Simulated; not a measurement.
# CaF2 (Fluorite, Fm-3m): zone-centre modes under pressure, part 3 of 3

Aim: how do the optical modes of CaF2 (Fluorite, Fm-3m) move with volume?

DFT LDA, scalar-relativistic, plane waves, PAW; PAW set soft_1.

So far, mean static dielectric tensor (ions relaxed, fixed cell): step 4 (modes at rest) 7.27; step 6 (volume ratio 1.06) 8.65.

### Step 8. Zone-centre modes of the member: 0.9 times the volume at rest

The zone-centre modes follow for 0.9 times the volume at rest, with the response to a field.

input.yaml reads:

```yaml
crystal:
  lattice:
    - [0.0, 2.5708751264, 2.5708751264]
    - [2.5708751264, 0.0, 2.5708751264]
    - [2.5708751264, 2.5708751264, 0.0]
  atoms:
    - { symbol: F, position: [0.25, 0.25, 0.25] }
    - { symbol: F, position: [0.75, 0.75, 0.75] }
    - { symbol: Ca, position: [0.0, 0.0, 0.0] }
kpoints:
  mp_grid: { grid: [8, 8, 8] }
hamiltonian:
  xc: lda
  pseudopotentials: { kind: paw, paw: { folder: soft_1 }, xc_functional: pbe }
scf:
  occupations: { method: fixed }
output:
  eigenvalues: true
phonons:
  method: dfpt
  dielectric: true
  rigid_motions: translations
```

On the command line:

```console
dft run input.yaml --threads 4 --pin off --max-ram 10240MiB --backend cpu --events-out ev --progress --plain --runs-dir out
```

Numbers of over 12 decimals in the logs are rounded to 6 here.

The program printed:

```text
[...]
Crystal: 3 atoms, lattice volume = 33.984 Å³
Basis set: ecut = 420 eV, 645 PW (Γ), exchange–correlation on 50×50×50 points (8 copies of the dense FFT grid, shifted against one another)
Bands: 16, of which v1, the nominal top of the filled ones, is band 12 counted from 1 (11 counted from 0)
Symmetry: 48 space group operations
k-points: 95 of 512 (irreducible under 4 space group operations, time reversal used)
[...]
optical modes at Γ + LO–TO along q̂ = [1.0000, 0.0000, 0.0000]:
      ω (cm⁻¹)  modes    IR ((D/Å)²/amu)
[...]
optical modes at Γ + LO–TO along q̂ = [0.0000, 1.0000, 0.0000]:
      ω (cm⁻¹)  modes    IR ((D/Å)²/amu)
[...]
550.21      1             6.8855
  optical modes at Γ + LO–TO along q̂ = [0.0000, 0.0000, 1.0000]:
      ω (cm⁻¹)  modes    IR ((D/Å)²/amu)
        355.31      2            13.7710
        400.94      3             0.0000
        550.21      1             6.8855
[key lines of the parts left out:]
SCF converged after 9 iterations
Free energy (F): -3366.520403 eV
Fermi energy:    4.848455 eV
```

It took 7.1 s on 4 threads of Arm Neoverse V1, shared host; peak memory 0.46 GiB.

Numbers from this step:

* sum-rule residual before enforcement: 3.11e-4 eV/Å²
* miss of the charge sum rule: 1.25e-5 e
* highest optical mode at the zone centre (no LO-TO term): 400.9 cm⁻¹
* lowest optical zone-centre mode: 355.3 cm⁻¹
* mean high-frequency dielectric constant: 2.449
* largest Born charge (third of the trace): 2.413 e
* mean static dielectric constant: 5.872
* top of the zone-centre spectrum with the field: 550.2 cm⁻¹

Without the LO-TO term. Patterns of degenerate modes are one choice out of their space. The modes at Γ (shares of kinetic energy by element, %):

| mode | frequency (cm⁻¹) | symmetry | F % | Ca % |
| --- | --- | --- | --- | --- |
| 1 | 0.0 | acoustic | 49 | 51 |
| 2 | 0.0 | acoustic | 49 | 51 |
| 3 | 0.0 | acoustic | 49 | 51 |
| 4 | 355.3 | T1u | 51 | 49 |
| 5 | 355.3 | T1u | 51 | 49 |
| 6 | 355.3 | T1u | 51 | 49 |
| 7 | 400.9 | T2g | 100 | 0 |
| 8 | 400.9 | T2g | 100 | 0 |
| 9 | 400.9 | T2g | 100 | 0 |

Displacements in mode 6 (355.3 cm⁻¹), the largest set to 1:
```
F1   0.00 -0.13 -1.00
F2   0.00 -0.13 -1.00
Ca3  0.00  0.13  0.95
```

Displacements in mode 9 (400.9 cm⁻¹), the largest set to 1:
```
F1   0.72 -0.25 -1.00
F2  -0.72  0.25  1.00
Ca3  0.00  0.00  0.00
```

Transverse modes. Infrared lines, with heights relative to the strongest:

```
position (cm⁻¹)  label  relative intensity
            355    T1u                 100
            401    T2g                 0.0
```

Without the LO-TO term the lowest optical mode is real, 355 cm⁻¹, and the highest lies at 400.9 cm⁻¹.

Between step 4 and this run (volume ratio 0.9) the value for the mean static dielectric tensor (ions relaxed, fixed cell) moves from 7.27 to 5.87 (-19 %).

### Step 9. The series together

The members are set side by side, also those not shown above.

Each row is one cell with its response, relaxed at fixed volume as far as symmetry leaves anything free; energies are extrapolated to zero smearing, and E0 is that at rest; shape and atoms are relaxed in each cell where symmetry leaves them free. State of the crystal along the series:

```
volume ratio  V (Å³/atom)  pressure (GPa)  E - E0 (meV/atom)  gap on mesh (eV)     ε∞     ε0  largest Born charge in size, a third of the trace (e)  top mode with the field, highest of q along x, y and z (cm⁻¹)
         0.9        11.33           13.57              48.31             8.057  2.449  5.872                                                  2.413                                                          550.2
        0.92        11.58           10.21              29.72             7.913  2.431  6.091                                                  2.405                                                          536.2
        0.94        11.83           7.212              16.06             7.772  2.415  6.336                                                  2.398                                                            523
        0.96        12.08           4.532              6.858             7.636  2.399  6.611                                                  2.392                                                          510.3
        0.98        12.34           2.134              1.703             7.505  2.384  6.921                                                  2.386                                                          498.2
        0.99        12.46           1.032             0.4908             7.442  2.377  7.091                                                  2.383                                                          492.4
           1        12.59       -0.008845                  0             7.379   2.37  7.272                                                   2.38                                                          486.8
        1.02        12.84          -1.928              1.629             7.257  2.356  7.671                                                  2.375                                                          475.8
        1.04        13.09          -3.644              6.073             7.139  2.343  8.127                                                  2.371                                                          465.3
        1.06        13.34          -5.179              12.92             7.026   2.33  8.651                                                  2.367                                                          455.4
```

Without the LO-TO term; each mode is tracked from rest by its pattern, and modes that stay within 0.3 cm⁻¹ of each other stand once; shape and atoms are relaxed in each cell where symmetry leaves them free. Optical modes along the series:

| V (Å³/atom) | mode 4 T1u (cm⁻¹) | mode 7 T2g (cm⁻¹) |
| --- | --- | --- |
| 11.33 | 355.3 | 400.9 |
| 11.58 | 338.8 | 387.4 |
| 11.83 | 322.9 | 374.4 |
| 12.08 | 307.4 | 362 |
| 12.34 | 292.4 | 350.2 |
| 12.46 | 285.1 | 344.4 |
| 12.59 | 277.9 | 338.8 |
| 12.84 | 263.7 | 327.9 |
| 13.09 | 249.9 | 317.5 |
| 13.34 | 236.3 | 307.5 |

From cubic fits (parabolas where under five rows exist) of ln ω and P against ln V through the rows within about 4 % of rest: γ = −d ln ω / d ln V and dω/dP = γ ω / B. Slopes at rest:

```
      mode  fitted frequency at rest (cm⁻¹)  Grüneisen parameter γ  dω/dP (cm⁻¹/GPa)
mode 4 T1u                            277.9                   2.59              7.09
mode 7 T2g                            338.8                   1.64              5.49
```

### Step 10. What came out

```json
{
  "members": "10",
  "highest optical mode at the zone centre (no LO-TO term), at rest": "338.8 cm⁻¹",
  "bulk modulus at rest": "101 GPa",
  "mode 4 T1u, γ": "2.59",
  "mode 7 T2g, γ": "1.64"
}
```

The series spans -5.2 to 13.6 GPa, and the slope at rest gives a bulk modulus of 101 GPa. Among the modes in the table of slopes γ runs from 1.64 (mode 7 T2g) to 2.59 (mode 4 T1u). ε∞ is 2.37 at rest, with d ln ε∞ / d ln V = -0.30. One k mesh and one cutoff serve the ground states and modes of all volumes; the field response picks its own mesh. These are harmonic frequencies at zero temperature: anharmonic shifts, linewidths and thermal expansion are left out. The PAW files were made for PBE; the program adapts parts of them to the functional of the run, but their partial waves stay those of PBE, an approximation that was not tested in this session. Only the zone centre was solved, so an instability at another wavevector cannot show here.

[Logs are printed without paths, hosts, clocks, repeated set-up lines and the standing remarks that a program may print on its own settings, such as how far it seeks lower states.]

[Hosts, paths, dates, database ids (printed as entryN), source tags and the programs' standing remarks are cut or masked in the printed files.]
